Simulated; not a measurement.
# Charge state 0 of Be_Ga in GaN (P6_3mc)

How does the lattice of GaN (P6_3mc) respond to Be_Ga at charge 0, and which states lie at the filling edge? The model is a cell of 72 host atoms with 1 Ga taken out and 1 Be put in.

Program: an electronic-structure code. Level of theory: plane-wave PAW DFT, r2SCAN and PBEsol; relaxation and single points of a defect supercell. Results are calculated unless marked as measured.

**1. The starting structure**

The cell holds 72 atoms: 35 Ga, 36 N and 1 Be. Its edges and angles: a = 9.550 Å, b = 9.550 Å, c = 10.368 Å, α = 90.0°, β = 90.0°, γ = 120.0°. It derives from GaN (space group P6_3mc). Nearest the centre at fractional (0.444, 0.556, 0.500): Be34 at 0.00 Å, N11 at 1.95 Å, N43 at 1.95 Å, N35 at 1.95 Å, N40 at 1.95 Å, Ga9 at 3.18 Å, Ga13 at 3.18 Å, Ga41 at 3.18 Å.

Coordinates:

```xyz
72
Lattice="9.5498 0.0000 0.0000 -4.7749 8.2704 0.0000 0.0000 0.0000 10.3677" Properties=species:S:1:pos:R:3 pbc="T T T"
Ga    1.5916    0.9189    2.5873
Ga    0.0000    1.8379    5.1792
N     1.5916    0.9189    4.5405
N     0.0000    1.8379    1.9486
Ga    1.5916    0.9189    7.7711
Ga    0.0000    1.8379   10.3630
N     1.5916    0.9189    9.7243
N     0.0000    1.8379    7.1324
Ga    0.0000    3.6757    2.5873
Ga   -1.5916    4.5947    5.1792
N     0.0000    3.6757    4.5405
N    -1.5916    4.5947    1.9486
Ga    0.0000    3.6757    7.7711
Ga   -1.5916    4.5947   10.3630
N     0.0000    3.6757    9.7243
N    -1.5916    4.5947    7.1324
Ga   -1.5916    6.4325    2.5873
Ga   -3.1833    7.3515    5.1792
N    -1.5916    6.4325    4.5405
N    -3.1833    7.3515    1.9486
Ga   -1.5916    6.4325    7.7711
Ga   -3.1833    7.3515   10.3630
N    -1.5916    6.4325    9.7243
N    -3.1833    7.3515    7.1324
Ga    4.7749    0.9189    2.5873
Ga    3.1833    1.8379    5.1792
N     4.7749    0.9189    4.5405
N     3.1833    1.8379    1.9486
Ga    4.7749    0.9189    7.7711
Ga    3.1833    1.8379   10.3630
N     4.7749    0.9189    9.7243
N     3.1833    1.8379    7.1324
Ga    3.1833    3.6757    2.5873
Be    1.5916    4.5947    5.1792
N     3.1833    3.6757    4.5405
N     1.5916    4.5947    1.9486
Ga    3.1833    3.6757    7.7711
Ga    1.5916    4.5947   10.3630
N     3.1833    3.6757    9.7243
N     1.5916    4.5947    7.1324
Ga    1.5916    6.4325    2.5873
Ga    0.0000    7.3515    5.1792
N     1.5916    6.4325    4.5405
N     0.0000    7.3515    1.9486
Ga    1.5916    6.4325    7.7711
Ga    0.0000    7.3515   10.3630
N     1.5916    6.4325    9.7243
N     0.0000    7.3515    7.1324
Ga    7.9582    0.9189    2.5873
Ga    6.3665    1.8379    5.1792
N     7.9582    0.9189    4.5405
N     6.3665    1.8379    1.9486
Ga    7.9582    0.9189    7.7711
Ga    6.3665    1.8379   10.3630
N     7.9582    0.9189    9.7243
N     6.3665    1.8379    7.1324
Ga    6.3665    3.6757    2.5873
Ga    4.7749    4.5947    5.1792
N     6.3665    3.6757    4.5405
N     4.7749    4.5947    1.9486
Ga    6.3665    3.6757    7.7711
Ga    4.7749    4.5947   10.3630
N     6.3665    3.6757    9.7243
N     4.7749    4.5947    7.1324
Ga    4.7749    6.4325    2.5873
Ga    3.1833    7.3515    5.1792
N     4.7749    6.4325    4.5405
N     3.1833    7.3515    1.9486
Ga    4.7749    6.4325    7.7711
Ga    3.1833    7.3515   10.3630
N     4.7749    6.4325    9.7243
N     3.1833    7.3515    7.1324
```

Known beforehand: the electronic dielectric constant, (5.83, 5.83, 6.02), and the static one, (10.10, 10.10, 11.19), computed on the host (DFPT, PBEsol, on the r2SCAN cell), and a cell off the functional's own equilibrium shifts the ionic part.

The cell's shortest repeat is 9.5 Å.

The run is spin-polarised, with the moment locked to 1 μB.

**2. Geometry, r2SCAN**

Random displacements of about 0.05 Å break the site symmetry at the start, so that the relaxation can reach a distorted minimum if there is one. Forces are taken at one point at (¼, ¼, ¼). The electron count is odd, so at least one spin is unpaired; this run locks the moment at 1 μB.

q0_M1.relax/input.yaml reads:

```yaml
crystal:
  lattice:
    - [9.54981763, 0.0, 0.0]
    - [-4.77490882, 8.27038467, 0.0]
    - [0.0, 0.0, 10.36766323]
  atoms:
    - { symbol: Ga, position: [0.22222222, 0.11111111, 0.24955312] }
    - { symbol: Ga, position: [0.11111111, 0.22222222, 0.49955312] }
    - { symbol: "N", position: [0.22222222, 0.11111111, 0.43794688] }
    - { symbol: "N", position: [0.11111111, 0.22222222, 0.18794688] }
    - { symbol: Ga, position: [0.22222222, 0.11111111, 0.74955312] }
    - { symbol: Ga, position: [0.11111111, 0.22222222, 0.99955312] }
    - { symbol: "N", position: [0.22222222, 0.11111111, 0.93794688] }
    - { symbol: "N", position: [0.11111111, 0.22222222, 0.68794688] }
    - { symbol: Ga, position: [0.22222222, 0.44444444, 0.24955312] }
    - { symbol: Ga, position: [0.11111111, 0.55555556, 0.49955312] }
    - { symbol: "N", position: [0.22222222, 0.44444444, 0.43794688] }
    - { symbol: "N", position: [0.11111111, 0.55555556, 0.18794688] }
    - { symbol: Ga, position: [0.22222222, 0.44444444, 0.74955312] }
    - { symbol: Ga, position: [0.11111111, 0.55555556, 0.99955312] }
    - { symbol: "N", position: [0.22222222, 0.44444444, 0.93794688] }
    - { symbol: "N", position: [0.11111111, 0.55555556, 0.68794688] }
    - { symbol: Ga, position: [0.22222222, 0.77777778, 0.24955312] }
    - { symbol: Ga, position: [0.11111111, 0.88888889, 0.49955312] }
    - { symbol: "N", position: [0.22222222, 0.77777778, 0.43794688] }
    - { symbol: "N", position: [0.11111111, 0.88888889, 0.18794688] }
    - { symbol: Ga, position: [0.22222222, 0.77777778, 0.74955312] }
    - { symbol: Ga, position: [0.11111111, 0.88888889, 0.99955312] }
    - { symbol: "N", position: [0.22222222, 0.77777778, 0.93794688] }
    - { symbol: "N", position: [0.11111111, 0.88888889, 0.68794688] }
    - { symbol: Ga, position: [0.55555556, 0.11111111, 0.24955312] }
    - { symbol: Ga, position: [0.44444444, 0.22222222, 0.49955312] }
    - { symbol: "N", position: [0.55555556, 0.11111111, 0.43794688] }
    - { symbol: "N", position: [0.44444444, 0.22222222, 0.18794688] }
    - { symbol: Ga, position: [0.55555556, 0.11111111, 0.74955312] }
    - { symbol: Ga, position: [0.44444444, 0.22222222, 0.99955312] }
    - { symbol: "N", position: [0.55555556, 0.11111111, 0.93794688] }
    - { symbol: "N", position: [0.44444444, 0.22222222, 0.68794688] }
    - { symbol: Ga, position: [0.55555556, 0.44444444, 0.24955312] }
    - { symbol: Be, position: [0.44444444, 0.55555556, 0.49955312] }
    - { symbol: "N", position: [0.55555556, 0.44444444, 0.43794688] }
    - { symbol: "N", position: [0.44444444, 0.55555556, 0.18794688] }
    - { symbol: Ga, position: [0.55555556, 0.44444444, 0.74955312] }
    - { symbol: Ga, position: [0.44444444, 0.55555556, 0.99955312] }
    - { symbol: "N", position: [0.55555556, 0.44444444, 0.93794688] }
    - { symbol: "N", position: [0.44444444, 0.55555556, 0.68794688] }
    - { symbol: Ga, position: [0.55555556, 0.77777778, 0.24955312] }
    - { symbol: Ga, position: [0.44444444, 0.88888889, 0.49955312] }
    - { symbol: "N", position: [0.55555556, 0.77777778, 0.43794688] }
    - { symbol: "N", position: [0.44444444, 0.88888889, 0.18794688] }
    - { symbol: Ga, position: [0.55555556, 0.77777778, 0.74955312] }
    - { symbol: Ga, position: [0.44444444, 0.88888889, 0.99955312] }
    - { symbol: "N", position: [0.55555556, 0.77777778, 0.93794688] }
    - { symbol: "N", position: [0.44444444, 0.88888889, 0.68794688] }
    - { symbol: Ga, position: [0.88888889, 0.11111111, 0.24955312] }
    - { symbol: Ga, position: [0.77777778, 0.22222222, 0.49955312] }
    - { symbol: "N", position: [0.88888889, 0.11111111, 0.43794688] }
    - { symbol: "N", position: [0.77777778, 0.22222222, 0.18794688] }
    - { symbol: Ga, position: [0.88888889, 0.11111111, 0.74955312] }
    - { symbol: Ga, position: [0.77777778, 0.22222222, 0.99955312] }
    - { symbol: "N", position: [0.88888889, 0.11111111, 0.93794688] }
    - { symbol: "N", position: [0.77777778, 0.22222222, 0.68794688] }
    - { symbol: Ga, position: [0.88888889, 0.44444444, 0.24955312] }
    - { symbol: Ga, position: [0.77777778, 0.55555556, 0.49955312] }
    - { symbol: "N", position: [0.88888889, 0.44444444, 0.43794688] }
    - { symbol: "N", position: [0.77777778, 0.55555556, 0.18794688] }
    - { symbol: Ga, position: [0.88888889, 0.44444444, 0.74955312] }
    - { symbol: Ga, position: [0.77777778, 0.55555556, 0.99955312] }
    - { symbol: "N", position: [0.88888889, 0.44444444, 0.93794688] }
    - { symbol: "N", position: [0.77777778, 0.55555556, 0.68794688] }
    - { symbol: Ga, position: [0.88888889, 0.77777778, 0.24955312] }
    - { symbol: Ga, position: [0.77777778, 0.88888889, 0.49955312] }
    - { symbol: "N", position: [0.88888889, 0.77777778, 0.43794688] }
    - { symbol: "N", position: [0.77777778, 0.88888889, 0.18794688] }
    - { symbol: Ga, position: [0.88888889, 0.77777778, 0.74955312] }
    - { symbol: Ga, position: [0.77777778, 0.88888889, 0.99955312] }
    - { symbol: "N", position: [0.88888889, 0.77777778, 0.93794688] }
    - { symbol: "N", position: [0.77777778, 0.88888889, 0.68794688] }
  host:
    repeats: [3, 3, 2]
    atoms:
      - { symbol: Ga, position: [0.66666667, 0.33333333, 0.49910624] }
      - { symbol: Ga, position: [0.33333333, 0.66666667, 0.99910624] }
      - { symbol: "N", position: [0.66666667, 0.33333333, 0.87589376] }
      - { symbol: "N", position: [0.33333333, 0.66666667, 0.37589376] }
basis:
  ecutwfc: 500
  xc_grid: 2
hamiltonian:
  xc: r2scan
  pseudopotentials: { kind: paw, paw: { folder: soft_1 } }
kpoints:
  mp_grid: { grid: [1, 1, 1], shift: [0.25, 0.25, 0.25] }
magnetization:
  spin_polarized: true
  initial_magnetization: 1
  spin_locking: { lock_magnetization: hard }
scf:
  occupations: { method: fixed }
  max_iter: 60
output:
  forces: true
  charged_corrections:
    epsilon: [5.83, 5.83, 6.02]
    static_epsilon: [10.1, 10.1, 11.19]
    defect_position: [0.444444, 0.555556, 0.499553]
relax:
  f_tol: 0.02
  max_steps: 80
  random_displacement: { amplitude: 0.05, seed: 155 }
checkpoint:
  write: "../q0_M1.relax.run"
  compress: false
  write_wavefunctions: true
  write_every: 100000
```

Command:

```bash
dft run input.yaml --threads 4 --pin off --max-ram 15073MiB --backend cpu --events-out ev --progress --plain --runs-dir out
```

Numbers of over 12 decimals in the logs are rounded to 6 here.

Log:

```text
[... repeated set-up lines and file paths are left out, and long positions are rounded to six places ...]
Warning: This run holds its total moment fixed (magnetization.spin_locking.lock_magnetization: hard) and mixes its density by anderson or broyden (scf.mixing.algorithm, typed or taken by auto). [...]
Engine: dft, aarch64-unknown-linux-gnu
Pseudopotentials: kind: paw
Pseudopotential: Ga, paw, valence charge 13, recommended cutoff 500 eV (meta_gga), soft_1/Ga.paw
Pseudopotential: N, paw, valence charge 5, recommended cutoff 500 eV (meta_gga), soft_1/N.paw
Pseudopotential: Be, paw, valence charge 2, recommended cutoff 500 eV (meta_gga), soft_1/Be.paw
Functional definition: r2SCAN
  parameter k0 = 0.174
  parameter k1 = 0.065
  parameter a1 = 4.9479
  exchange = r2scan_x(k0 = k0, k1 = k1, a1 = a1)
  correlation = r2scan_c
Crystal: 72 atoms, lattice volume = 818.845 Å³
Basis set: ecut = 500 eV, 20899 PW (Γ), exchange–correlation on 144×144×160 points (8 copies of the dense FFT grid, shifted against one another)
Bands: 391, of which v1, the nominal top of the filled ones, is band 319 counted from 1 (318 counted from 0)
Symmetry: 1 space group operations
k-points: 1
Non-local potential: Ga, projectors of the file, l = 0: 2, l = 1: 2, l = 2: 3, l = 3: 1
Non-local potential: N, projectors of the file, l = 0: 2, l = 1: 2, l = 2: 1
Non-local potential: Be, projectors of the file, l = 0: 2, l = 1: 2, l = 2: 1
PAW form: soft (Blöchl's): semilocal exchange-correlation on the pseudo side does not see the compensation charge
PAW frozen core: Ga, regenerated for the run's functional (the file was generated under x = pbe(κ = 0.804, μ = 0.219515), c = pbe(β = 0.066725))
PAW frozen core: N, regenerated for the run's functional (the file was generated under x = pbe(κ = 0.804, μ = 0.219515), c = pbe(β = 0.066725))
PAW frozen core: Be, regenerated for the run's functional (the file was generated under x = pbe(κ = 0.804, μ = 0.219515), c = pbe(β = 0.066725))
PAW one-centre angular grid: Ga, 590 points (default); XC on 160 Gauss nodes
PAW one-centre angular grid: N, 302 points (default); XC on 160 Gauss nodes
PAW one-centre angular grid: Be, 302 points (default); XC on 224 Gauss nodes
Initial density: superposition of atomic densities (chi_scale 0.1, normalization cell, long waves kept (reshape's long-wave potential 0.15 eV rms))
Starting moments: Σ|m| = 1 μB on 72 of 72 sites
Initial wavefunctions: pseudopotential atomic-orbital guess
Functional: x = r2scan, c = r2scan; τ floored in thin density (d = 2e-4 eV/Å³)
SCF iter   1: F=—  HF=-146667.461362 eV  |F-HF|=—  |Δ(HF+E_count)|=         —  Δρ=5.76e-2 (↑5.70e-2 ↓5.76e-2)  dr2=8.53e1  dr2_τ=2.48e0  dr2_m=7.14e-2  M=1.000 μB ∫|m|=1.046 μB  β_m=1.20  ethr=3.10e-3  ⟨swp⟩=4.0  Hψ=2043  notcnv=0  defer=136
preconditioner: auto → Resta (q_TF=auto, 2.616 Å⁻¹)  ε∞=4.4  [insulator: Δε(μ)=0.084 eV  Ē_g=17.826 eV  n_scr=236 (ndim 8)  ℏωp=32.8 eV  f_vac=0.000  ε∞_Penn≈4.4]
spin=Collinear: Resta preconditioning applied to the charge; magnetization (m = ρ↑ − ρ↓) channel mixes plain (no charge-response kernel on spin).
SCF iter   2: F=—  HF=-146653.464849 eV  |F-HF|=—  |Δ(HF+E_count)|=    1.40e1  Δρ=3.67e-2 (↑3.67e-2 ↓3.62e-2)  dr2=3.06e1  dr2_τ=1.24e-1  dr2_m=1.13e-3  M=1.000 μB ∫|m|=1.217 μB  β_m=1.20  ethr=3.10e-3  ⟨swp⟩=2.0  Hψ=1491  notcnv=0  defer=137  κ⁻¹=1.0e0(r=1)
SCF iter   3: F=—  HF=-146651.195424 eV  |F-HF|=—  |Δ(HF+E_count)|=    2.27e0  Δρ=1.69e-2 (↑1.65e-2 ↓1.69e-2)  dr2=4.97e0  dr2_τ=3.03e-2  dr2_m=6.33e-3  M=1.000 μB ∫|m|=1.279 μB  β_m=1.20  ethr=3.10e-3  ⟨swp⟩=2.0  Hψ=1291  notcnv=0  defer=134  κ⁻¹=7.8e-2(r=2)
SCF iter   4: F=—  HF=-146651.171469 eV  |F-HF|=—  |Δ(HF+E_count)|=   2.40e-2  Δρ=9.31e-3 (↑9.31e-3 ↓9.17e-3)  dr2=1.59e0  dr2_τ=1.52e-2  dr2_m=3.60e-4  M=1.000 μB ∫|m|=1.255 μB  β_m=1.20  ethr=7.80e-4  ⟨swp⟩=2.0  Hψ=653  notcnv=0  defer=141  κ⁻¹=1.1e-2(r=3)
SCF iter   5: F=—  HF=-146651.089738 eV  |F-HF|=—  |Δ(HF+E_count)|=   8.17e-2  Δρ=2.55e-3 (↑2.39e-3 ↓2.55e-3)  dr2=1.18e-1  dr2_τ=1.15e-3  dr2_m=3.62e-3  M=1.000 μB ∫|m|=1.243 μB  β_m=1.20  ethr=2.49e-4  ⟨swp⟩=2.5  Hψ=1255  notcnv=0  defer=140  κ⁻¹=5.1e-4(r=4)
SCF iter   6: F=—  HF=-146651.118760 eV  |F-HF|=—  |Δ(HF+E_count)|=   2.90e-2  Δρ=1.81e-3 (↑1.72e-3 ↓1.81e-3)  dr2=5.44e-2  dr2_τ=4.13e-4  dr2_m=9.26e-5  M=1.000 μB ∫|m|=1.241 μB  β_m=1.20  ethr=1.86e-5  ⟨swp⟩=2.0  Hψ=1432  notcnv=0  defer=139  κ⁻¹=5.1e-4(r=5)
SCF iter   7: F=—  HF=-146651.147713 eV  |F-HF|=—  |Δ(HF+E_count)|=   2.90e-2  Δρ=1.14e-3 (↑1.08e-3 ↓1.14e-3)  dr2=2.01e-2  dr2_τ=1.43e-4  dr2_m=4.23e-4  M=1.000 μB ∫|m|=1.244 μB  β_m=1.20  ethr=8.54e-6  ⟨swp⟩=2.5  Hψ=1255  notcnv=0  defer=141  κ⁻¹=7.1e-5(r=6)
SCF iter   8: F=—  HF=-146651.154738 eV  |F-HF|=—  |Δ(HF+E_count)|=   7.02e-3  Δρ=5.76e-4 (↑4.09e-4 ↓5.76e-4)  dr2=4.18e-3  dr2_τ=1.79e-5  dr2_m=1.26e-4  M=1.000 μB ∫|m|=1.246 μB  β_m=1.20  ethr=3.15e-6  ⟨swp⟩=2.0  Hψ=1227  notcnv=0  defer=141  κ⁻¹=4.7e-5(r=7)
SCF iter   9: F=—  HF=-146651.155574 eV  |F-HF|=—  |Δ(HF+E_count)|=   8.36e-4  Δρ=1.29e-4 (↑1.23e-4 ↓1.29e-4)  dr2=2.27e-4  dr2_τ=3.26e-6  dr2_m=6.42e-6  M=1.000 μB ∫|m|=1.246 μB  β_m=1.20  ethr=6.56e-7  ⟨swp⟩=2.5  Hψ=1325  notcnv=0  defer=141  κ⁻¹=4.4e-6(r=8)
[...]
relax step   4: F+E_penalty+E_count = -146653.27537684 eV  Δ(F+E_penalty+E_count) = -7.918e-2 eV  max|allowed force component| = 2.236e-1 eV/Å  Δτ_max = 0.1998 Å  (8 SCF iters, dr2 threshold 6.20e-5 eV, accepted)
relax step   5: F+E_penalty+E_count = -146653.24449340 eV  Δ(F+E_penalty+E_count) = +3.088e-2 eV  max|allowed force component| = 2.294e-1 eV/Å  Δτ_max = 0.1374 Å  (9 SCF iters, dr2 threshold 1.04e-5 eV, rejected (line search))
relax step   6: F+E_penalty+E_count = -146653.28604241 eV  Δ(F+E_penalty+E_count) = -1.067e-2 eV  max|allowed force component| = 9.201e-2 eV/Å  Δτ_max = 0.0528 Å  (12 SCF iters, accepted)
relax step   7: F+E_penalty+E_count = -146653.29008114 eV  Δ(F+E_penalty+E_count) = -4.039e-3 eV  max|allowed force component| = 1.228e-2 eV/Å  Δτ_max = 0.0207 Å  (8 SCF iters, dr2 threshold 1.43e-6 eV, accepted)
[...]
relax step   8: F+E_penalty+E_count = -146653.29008120 eV  Δ(F+E_penalty+E_count) = -6.336e-8 eV  max|allowed force component| = 1.227e-2 eV/Å  Δτ_max = 0.0000 Å  (3 SCF iters, accepted)
NSCF: frozen V_eff on 1 k-points
the band table was solved once a step of the walk had ended and its energy, with any forces and stress, was formed, with the checks that follow a solve (2971 applications of the Hamiltonian). They found nothing against the state; [...]
iter 1 solved again at ethr=5.99e-12 eV; its pass at ethr=3.10e-3 eV (dr2=3.81e-8 eV) is discarded
SCF iter   1: F=—  HF=-146653.290081 eV  |F-HF|=—  |Δ(HF+E_count)|=         —  Δρ=1.20e-6 (↑1.15e-6 ↓1.20e-6)  dr2=3.82e-8  dr2_τ=2.59e-10  dr2_m=2.80e-10  M=1.000 μB ∫|m|=1.251 μB  β_m=1.20  ethr=5.99e-12  ⟨swp⟩=1.0  Hψ=2172  notcnv=0
SCF iter   2: F=-146653.290081 eV  HF=-146653.290081 eV  |F-HF|=1.56e-8  |Δ(HF+E_count)|=   1.20e-8  Δρ=9.23e-7 (↑9.05e-7 ↓9.23e-7)  dr2=2.39e-8  dr2_τ=1.34e-10  dr2_m=1.40e-11  M=1.000 μB ∫|m|=1.251 μB  ethr=5.99e-12  ⟨swp⟩=2.0  Hψ=1427  notcnv=0
SCF 9 converged in 2 iterations: F = -146653.290081 eV  dr2 = 2.39e-8
NSCF: frozen V_eff on 1 k-points
the band table was solved once a step of the walk had ended and its energy, with any forces and stress, was formed, with the checks that follow a solve (2216 applications of the Hamiltonian). They found nothing against the state; [...]
SCF converged after 2 iterations
Stability not checked: this state was not tested for a lower state beside it, because the mixer in use, unlike msr1, does not test its closes by its own steps (another_mixer; see scf.mixing.algorithm and scf.lower_state_search)
Magnetization: 1.0000 μB (319.0000 up, 318.0000 down)
Absolute magnetization: 1.2521 μB (∫|ρ↑−ρ↓|, with the PAW one-centre terms)
Spin contamination: 0.0015 ħ² per cell (⟨S²⟩ above its minimum at these occupations)
Per-site moments (μB) at R_I (Å): [(0.000383692, 0.803203), (0.00087056, 0.803019), (0.027448, 0.801331), [... 69 left out ...]
Free energy (F): -146653.290081 eV
Harris-Foulkes:  -146653.290081 eV  (|F-HF|=1.56e-8)
Internal energy: -146653.290081 eV  (E = F + TS)
E sigma→0 (E₀):  -146653.290081 eV
Fermi energy:    8.938576 (↑ 8.926301, ↓ 8.938576) eV
--- Per-component energies (eV) ---
  E_band       = -633.361540
  E_kinetic    = 8549.172167
  E_local      = -50586.195373  (includes V_loc(G=0)·N_el)
  E_nonlocal   = -1819.537575
  E_hartree    = 31895.868673
  E_xc         = -4128.969397
  E_vxc        = -5000.671784  (∫ρ·V_xc dr)
  E_paw        = -75135.902909  (= ΣΔE_a)
  E_vpaw       = -15840.877805  (= ΣTr[D̂ρ^β])
  E_aug_tail   = 0.000757  (compensation charges beyond the density's cutoff)
  E_vtau       = 273.011120  (kinetic-family band-sum trace: ∫τ·v_τ [+ j·A + Jᵃ·Aᵃ] dr)
  E_ewald      = -55403.792777
  E_core_change = -23.933647  (= ΣΔE_core)
  E_smearing   = -0.000000  (= −TS)
  E_closure    = 0.000000  (closes the sum)
  Σ components = -146653.290081   (vs F -146653.290081, Δ=0.00e0)
--- Forces (eV/Å), atoms counted from 1 ---
  atom   1  Ga    -0.00017977    -0.00392593     0.00314257
  atom   2  Ga     0.00105399     0.00294877     0.00280015
  [... 6 atoms left out ...]
  atom   9  Ga     0.00405899     0.00300541    -0.00171152
  [... 1 atom left out ...]
  atom  11  N      0.00001857     0.00594310     0.00551142
  [... 1 atom left out ...]
  atom  13  Ga     0.00469430    -0.00123834    -0.00168504
  [... 19 atoms left out ...]
  atom  33  Ga    -0.00024579    -0.00156832    -0.00323098
  atom  34  Be     0.00959796     0.00329130    -0.01049151
  atom  35  N     -0.01225032     0.00757687     0.00499465
  [... 4 atoms left out ...]
  atom  40  N     -0.00617581     0.00406211    -0.00209193
  atom  41  Ga     0.00129798    -0.00555807     0.00619770
  [... 1 atom left out ...]
  atom  43  N     -0.00140647    -0.00563921     0.00582081
  [... 1 atom left out ...]
  atom  45  Ga    -0.00014965    -0.00235751    -0.00494467
  [... 27 atoms left out ...]
  max |Σ_I F_I| component: 5.02e-3 eV/Å
--- Band table (eV) ---
  k-point 0 ↑: bands = ["-7.3029", "-7.1153", "-7.0606", "-7.0138", [... 383 left out ...] "18.3041", "18.4579", "18.6889", "18.7235"]
  k-point 0 ↓: bands = ["-7.2740", "-7.0851", "-7.0320", "-6.9827", [... 383 left out ...] "18.3297", "18.4690", "18.6938", "18.7353"]
--- Relaxed structure (8 steps of the walk, 7 accepted, 0 SCFs on fresh bases) ---
  F+E_penalty+E_count = -146653.29008120 eV   max|allowed force component| = 1.227e-2 eV/Å
  atoms:
    - { symbol: Ga, position: [0.222941, 0.111689, 0.249726] }
    - { symbol: Ga, position: [0.115079, 0.228180, 0.499281] }
    [... 6 atoms left out ...]
    - { symbol: Ga, position: [0.226192, 0.446189, 0.254696] }
    [... 1 atom left out ...]
    - { symbol: N, position: [0.235680, 0.452069, 0.441872] }
    [... 1 atom left out ...]
    - { symbol: Ga, position: [0.227087, 0.446417, 0.745571] }
    [... 19 atoms left out ...]
    - { symbol: Ga, position: [0.554532, 0.446019, 0.254187] }
    - { symbol: Be, position: [0.442398, 0.558453, 0.502696] }
    - { symbol: N, position: [0.550361, 0.450353, 0.441157] }
    [... 4 atoms left out ...]
    - { symbol: N, position: [0.444749, 0.555980, 0.676273] }
    - { symbol: Ga, position: [0.554499, 0.774461, 0.254608] }
    [... 1 atom left out ...]
    - { symbol: N, position: [0.548649, 0.765037, 0.441801] }
    [... 1 atom left out ...]
    - { symbol: Ga, position: [0.554304, 0.773596, 0.745520] }
    [... 27 atoms left out ...]
```

Wall time 11 min (4 threads of Arm Neoverse V1, shared host); peak memory 4.9 GiB; 43 min of CPU time.

(Continued in part 2 of 2.)

[Logs are printed without paths, hosts, clocks, repeated set-up lines and the standing remarks that a program may print on its own settings, such as how far it seeks lower states.]

[Hosts, paths, dates, database ids (printed as entryN), source tags and the programs' standing remarks are cut or masked in the printed files.]

[A defect's name tells the site on which it was built; relaxed atoms can leave that site.]

[For some hosts the program warned that the k-mesh of the response run may be too coarse for force constants and the static dielectric constant; such warnings are not shown here.]
